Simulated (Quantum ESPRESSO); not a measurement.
# Magnetic state of La2InNi2 from several starts

A self-consistent run ends on one state, which hangs on the start. Several orders of La2InNi2 are started in Quantum ESPRESSO and their energies compared.

Main program and level: Quantum ESPRESSO 7.5; PBE; plane waves with GBRV 1.5 PBE potentials, no spin-orbit coupling.

## Step 1: Starting point

Symmetry: P4/mbm, No. 127, tetragonal system. The conventional cell has a = 7.586 Å, b = 7.586 Å, c = 3.851 Å, α = 90.00°, β = 90.00°, γ = 90.00°. Nearest to La lie 6 Ni at 2.92 to 2.98 Å. In has 4 Ni at 3.02 Å nearest. Nearest to Ni lie 1 Ni at 2.57 Å and 6 La at 2.92 to 2.98 Å and 2 In at 3.02 Å. Farther neighbours are not listed.

The cell comes from Materials Project 2023-11-01, a database of computed structures, and need not be the stable phase.

## Step 2: Start 1: ferro ++++

The signs are those of the starting moments on the seeded atoms, the atoms that are given a moment.

File pw.in:

```
&CONTROL
  calculation = 'scf'
  prefix = 'pwscf'
  outdir = './tmp'
  pseudo_dir = './pseudo'
  disk_io = 'nowf'
/
&SYSTEM
  ibrav = 0
  celldm(1) = 8
  nat = 10
  ntyp = 3
  ecutwfc = 40
  ecutrho = 280
  nbnd = 90
  occupations = 'smearing'
  smearing = 'fd'
  degauss = 0.00367493
  nspin = 2
  starting_magnetization(1) = 0
  starting_magnetization(2) = 0
  starting_magnetization(3) = 0.0556
/
&ELECTRONS
  conv_thr = 2d-08
  electron_maxstep = 150
  mixing_beta = 0.3
/
ATOMIC_SPECIES
La    138.9055 la_pbe_v1.uspp.F.UPF
In    114.8180 in_pbe_v1.4.uspp.F.UPF
Ni     58.6934 ni_pbe_v1.4.uspp.F.UPF
CELL_PARAMETERS alat
   1.7919793699767    0.0000000000000    0.0000000000000
   0.0000000000000    1.7919793699767    0.0000000000000
   0.0000000000000    0.0000000000000    0.9097014881433
ATOMIC_POSITIONS crystal
La      0.1754168200    0.6754168200    0.5000000000
La      0.8245831800    0.3245831800    0.5000000000
La      0.3245831800    0.1754168200    0.5000000000
La      0.6754168200    0.8245831800    0.5000000000
In      0.5000000000    0.5000000000    0.0000000000
In      0.0000000000    0.0000000000    0.0000000000
Ni      0.6199806900    0.1199806900    0.0000000000
Ni      0.3800193100    0.8800193100    0.0000000000
Ni      0.8800193100    0.6199806900    0.0000000000
Ni      0.1199806900    0.3800193100    0.0000000000
K_POINTS automatic
4 4 8 0 0 0
```

On the command line:

```console
> OMP_NUM_THREADS=1 mpirun -n 4 pw.x -nk 4 -in pw.in > pw.out
```

Output:

```text
Program PWSCF v.7.5 starts

     Message from routine setup:
     using ibrav=0 with symmetry is DISCOURAGED, use correct ibrav instead

     K-points division:     npool     =       4
     Subspace diagonalization in iterative solution of the eigenvalue problem:

     G-vector sticks info
     --------------------
     sticks:   dense  smooth     PW     G-vecs:    dense   smooth      PW
     Sum        4577    2609    769               118415    51085    8151

     Using Slab Decomposition

     bravais-lattice index     =            0
     lattice parameter (alat)  =       8.0000  a.u.
     unit-cell volume          =    1495.6669 (a.u.)^3
     number of atoms/cell      =           10
     number of atomic types    =            3
     number of electrons       =       142.00
     number of Kohn-Sham states=           90
     kinetic-energy cutoff     =      40.0000  Ry
     charge density cutoff     =     280.0000  Ry
     scf convergence threshold =      2.0E-08
     mixing beta               =       0.3000
     number of iterations used =            8  plain     mixing
     Exchange-correlation=  SLA  PW   PBX  PBC
                           (   1   4   3   4   0   0   0)

     celldm(1)=   8.000000  celldm(2)=   0.000000  celldm(3)=   0.000000
     celldm(4)=   0.000000  celldm(5)=   0.000000  celldm(6)=   0.000000

     crystal axes: (cart. coord. in units of alat)
               a(1) = (   1.791979   0.000000   0.000000 )
               a(2) = (   0.000000   1.791979   0.000000 )
               a(3) = (   0.000000   0.000000   0.909701 )

     reciprocal axes: (cart. coord. in units 2 pi/alat)
               b(1) = (  0.558042  0.000000  0.000000 )
               b(2) = (  0.000000  0.558042  0.000000 )
               b(3) = (  0.000000  0.000000  1.099262 )

     PseudoPot. # 1 for La read from file:
     la_pbe_v1.uspp.F.UPF
     Pseudo is Ultrasoft + core correction, Zval = 11.0
     Generated by new atomic code, or converted to UPF format
     Using radial grid of  995 points,  8 beta functions with:
                l(1) =   0
                l(2) =   0
                l(3) =   1
                l(4) =   1
                l(5) =   2
                l(6) =   2
                l(7) =   3
                l(8) =   3
     Q(r) pseudized with  8 coefficients,  rinner =    1.700   1.700   1.700
                                                       1.700   1.700   1.700
                                                       1.700

     PseudoPot. # 2 for In read from file:
     in_pbe_v1.4.uspp.F.UPF
     Pseudo is Ultrasoft + core correction, Zval = 13.0
     Generated by new atomic code, or converted to UPF format
     Using radial grid of  889 points,  6 beta functions with:
                l(1) =   0
                l(2) =   0
                l(3) =   1
                l(4) =   1
                l(5) =   2
                l(6) =   2
     Q(r) pseudized with  6 coefficients,  rinner =    1.400   1.400   1.400
                                                       1.400   1.400

     PseudoPot. # 3 for Ni read from file:
     ni_pbe_v1.4.uspp.F.UPF
     Pseudo is Ultrasoft + core correction, Zval = 18.0
     Generated by new atomic code, or converted to UPF format
     Using radial grid of  865 points,  6 beta functions with:
                l(1) =   0
                l(2) =   0
                l(3) =   1
                l(4) =   1
                l(5) =   2
                l(6) =   2
     Q(r) pseudized with 10 coefficients,  rinner =    0.980   0.980   0.980
                                                       0.980   0.980

     atomic species   valence    mass     pseudopotential
     La               11.00   138.90550     La( 1.00)
     In               13.00   114.81800     In( 1.00)
     Ni               18.00    58.69340     Ni( 1.00)

     Starting magnetic structure
     atomic species   magnetization
     La              0.000
     In              0.000
     Ni              0.056

     16 Sym. Ops., with inversion, found ( 8 have fractional translation)

   Cartesian axes

     site n.     atom                  positions (alat units)
         1        La     tau(   1) = (   0.3143433   1.2103330   0.4548507  )
         2        La     tau(   2) = (   1.4776360   0.5816464   0.4548507  )
         3        La     tau(   3) = (   0.5816464   0.3143433   0.4548507  )
         4        La     tau(   4) = (   1.2103330   1.4776360   0.4548507  )
         5        In     tau(   5) = (   0.8959897   0.8959897   0.0000000  )
         6        In     tau(   6) = (   0.0000000   0.0000000   0.0000000  )
         7        Ni     tau(   7) = (   1.1109926   0.2150029   0.0000000  )
         8        Ni     tau(   8) = (   0.6809868   1.5769764   0.0000000  )
         9        Ni     tau(   9) = (   1.5769764   1.1109926   0.0000000  )
        10        Ni     tau(  10) = (   0.2150029   0.6809868   0.0000000  )

     number of k points=    30  Fermi-Dirac smearing, width (Ry)=  0.0037
                       cart. coord. in units 2pi/alat
        k(    1) = (   0.0000000   0.0000000   0.0000000), wk =   0.0078125
        k(    2) = (   0.0000000   0.0000000   0.1374077), wk =   0.0156250
        k(    3) = (   0.0000000   0.0000000   0.2748154), wk =   0.0156250
        k(    4) = (   0.0000000   0.0000000   0.4122231), wk =   0.0156250
        k(    5) = (   0.0000000   0.0000000  -0.5496308), wk =   0.0078125
        [... 25 further k-points ...]

     Dense  grid:   118415 G-vectors     FFT dimensions: (  80,  80,  40)

     Smooth grid:    51085 G-vectors     FFT dimensions: (  60,  60,  30)

     Check: negative core charge=   -0.000005
     Generating pointlists ...
     new r_m :   0.2845 (alat units)  2.2761 (a.u.) for type    1
     new r_m :   0.2946 (alat units)  2.3566 (a.u.) for type    2
     new r_m :   0.2508 (alat units)  2.0068 (a.u.) for type    3

     Initial potential from superposition of free atoms

     starting charge     130.8717, renormalised to     142.0000

     negative rho (up, down):  1.521E-01 1.521E-01
     Starting wfcs are  150 randomized atomic wfcs

     Self-consistent Calculation

     iteration #  1     ecut=    40.00 Ry     beta= 0.30
     Davidson diagonalization with overlap
     ethr =  1.00E-02,  avg # of iterations =  2.3

     total energy              =   -1958.66486416 Ry
     estimated scf accuracy    <     260.47358315 Ry

     total magnetization       =     0.22 Bohr mag/cell
     absolute magnetization    =     0.27 Bohr mag/cell

     iteration #  2     ecut=    40.00 Ry     beta= 0.30
     Davidson diagonalization with overlap
     ethr =  1.00E-02,  avg # of iterations =  6.2

     total energy              =   -2053.64050179 Ry
     estimated scf accuracy    <     123.49313224 Ry

     total magnetization       =     0.20 Bohr mag/cell
     absolute magnetization    =     0.23 Bohr mag/cell

     iteration #  3     ecut=    40.00 Ry     beta= 0.30
     Davidson diagonalization with overlap
     ethr =  1.00E-02,  avg # of iterations =  2.0

     negative rho (up, down):  1.283E-03 1.828E-03

     total energy              =   -2048.67105747 Ry
     estimated scf accuracy    <      33.59418333 Ry

     total magnetization       =     0.12 Bohr mag/cell
     absolute magnetization    =     0.18 Bohr mag/cell

     [... further iterations left out ...]

     iteration # 19     ecut=    40.00 Ry     beta= 0.30
     Davidson diagonalization with overlap
     ethr =  3.70E-08,  avg # of iterations =  1.0

     negative rho (up, down):  9.312E-02 9.308E-02

     total energy              =   -2050.65802655 Ry
     estimated scf accuracy    <       0.00000558 Ry

     total magnetization       =    -0.00 Bohr mag/cell
     absolute magnetization    =     0.01 Bohr mag/cell

     iteration # 20     ecut=    40.00 Ry     beta= 0.30
     Davidson diagonalization with overlap
     ethr =  3.93E-09,  avg # of iterations =  3.0

     negative rho (up, down):  9.313E-02 9.309E-02

     total energy              =   -2050.65802776 Ry
     estimated scf accuracy    <       0.00000348 Ry

     total magnetization       =    -0.00 Bohr mag/cell
     absolute magnetization    =     0.00 Bohr mag/cell

     iteration # 21     ecut=    40.00 Ry     beta= 0.30
     Davidson diagonalization with overlap
     ethr =  2.45E-09,  avg # of iterations =  1.1

     negative rho (up, down):  9.312E-02 9.309E-02

     total energy              =   -2050.65802796 Ry
     estimated scf accuracy    <       0.00000021 Ry

     total magnetization       =    -0.00 Bohr mag/cell
     absolute magnetization    =     0.00 Bohr mag/cell

     iteration # 22     ecut=    40.00 Ry     beta= 0.30
     Davidson diagonalization with overlap
     ethr =  1.45E-10,  avg # of iterations =  4.5

     negative rho (up, down):  9.312E-02 9.310E-02

     Magnetic moment per site  (integrated on atomic sphere of radius R)
     atom   1 (R=0.285)  charge=  7.9262  magn= -0.0001
     atom   2 (R=0.285)  charge=  7.9262  magn= -0.0001
     atom   3 (R=0.285)  charge=  7.9262  magn= -0.0001
     atom   4 (R=0.285)  charge=  7.9262  magn= -0.0001
     atom   5 (R=0.295)  charge= 11.4149  magn=  0.0000
     atom   6 (R=0.295)  charge= 11.4149  magn=  0.0000
     atom   7 (R=0.251)  charge= 16.8527  magn=  0.0002
     atom   8 (R=0.251)  charge= 16.8527  magn=  0.0002
     atom   9 (R=0.251)  charge= 16.8527  magn=  0.0002
     atom  10 (R=0.251)  charge= 16.8527  magn=  0.0002

     End of self-consistent calculation

     [... lines left out ...]
     the Fermi energy is    13.4639 ev

!    total energy              =   -2050.65802802 Ry
     estimated scf accuracy    <          8.5E-09 Ry
     smearing contrib. (-TS)   =      -0.00426802 Ry
     internal energy E=F+TS    =   -2050.65376000 Ry

     The total energy is F=E-TS. E is the sum of the following terms:
     one-electron contribution =   -1242.25559716 Ry
     hartree contribution      =     705.38558254 Ry
     xc contribution           =    -415.36678072 Ry
     ewald contribution        =   -1098.41696467 Ry

     total magnetization       =    -0.00 Bohr mag/cell
     absolute magnetization    =     0.00 Bohr mag/cell

     convergence has been achieved in  22 iterations

=------------------------------------------------------------------------------=
   JOB DONE.
=------------------------------------------------------------------------------=
```

Elapsed: 6.9 min, on 4 MPI ranks of Intel Xeon Platinum 8488C (Sapphire Rapids), shared host; peak memory 2.1 GiB.

Spin moment in the atom's sphere by atom:

```
atom  spin moment in the atom's sphere (μB)
 La1                                -0.0001
 La2                                -0.0001
 La3                                -0.0001
 La4                                -0.0001
 In5                                 0.0000
 In6                                 0.0000
 Ni7                                 0.0002
 Ni8                                 0.0002
 Ni9                                 0.0002
Ni10                                 0.0002
```

Read from the output:

```yaml
smearing_term_ts: 0.05807 eV
magnetization: 0 μB
absolute_magnetization: 0 μB
final_state: non-magnetic
```

Valence density in the ab plane at fractional z = 0.000, with atoms of In and Ni within 0.2 Å of it. It is the smooth field of the valence electrons, not physical close to the nuclei.

Ten steps, logarithmic in the rise over the least value, from '0' (0 e/Å³) to '9' (36 e/Å³), each cell a mean:
```
652100244310000000146
431001489620000000024
110001599720000000011
000001367510000000000
000000122100000000000
000000000000000002321
100000000000000025773
100000000111100027994
100000001344210026984
100000002566410013442
112210013676410001111
157631002465310000000
279951001232100000000
269841000011000000000
135420000000000000000
011100000000111000000
000000000002453100000
100000000014897200000
321000000014997300012
642000000013675100135
763100011101221000146
```
Columns run along a (7.6 Å), rows up along b (7.6 Å). Atoms in or near the plane, at fractional coordinates: In at (0.50, 0.50), In at (0.00, 0.00), Ni at (0.62, 0.12), Ni at (0.38, 0.88), Ni at (0.88, 0.62), Ni at (0.12, 0.38).

(Continued in part 2 of 3.)

[Logs and program files are shortened in this print: banners, set-up blocks, solver, clock and traceback lines can be left out without a mark of their own.]

[Logs are printed without paths, hosts, clocks, repeated set-up lines and the standing remarks that a program may print on its own settings, such as how far it seeks lower states.]

[Hosts, paths, dates, database ids (printed as entryN), source tags and the programs' standing remarks are cut or masked in the printed files.]

[Where a cell is said to come from a database of computed structures, the database is the Materials Project.]
